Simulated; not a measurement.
Entries from a set of simulations; values are calculated unless marked as measured.

```
Optical response of a layer of TiSe2 (model structure)
1.0
     3.53728    0.00000    0.00000
    -1.76864    3.06337    0.00000
     0.00000    0.00000   18.10000
Se Ti
2 1
Direct
  0.66667 0.33333 0.58565
  0.33333 0.66667 0.41435
  0.00000 0.00000 0.50000
# method: DFT, PBE, plane-wave PAW, default files, scalar-relativistic, independent-particle optical response without local fields (and 2 further levels or steps)
# program: unnamed code
# settings of one run: response mesh 24×24×1, line width 0.2 eV, carrier damping 0.1 eV, cutoff 420 eV, Fermi-Dirac occupations, smearing width 0.05 eV, geometry relaxed
# cost: 3 runs, 76 s in all on 4 threads of Arm Neoverse V1, shared host (the runs of this entry)
# notes: Values taken over the cell’s volume include its vacuum. The program’s warnings: optics band completion, optics on partly filled bands and structure snapped to symmetry. The Fermi-Dirac width of 0.05 eV acts as an electron temperature of 580 K in the carriers’ term. The carriers’ damping of 0.1 eV is typed, not computed; it shapes the response at the lowest energies. The run has no spin polarisation; magnetic order or correlation, untested here, could change the spectrum.
# gap on the path: 0 eV
# strongest absorbance peak: 3.62 eV
# peak absorbance: 15.9 %
```

[Logs are printed without paths, hosts, clocks, repeated set-up lines and the standing remarks that a program may print on its own settings, such as how far it seeks lower states.]

[Hosts, paths, dates, database ids (printed as entryN), source tags and the programs' standing remarks are cut or masked in the printed files.]
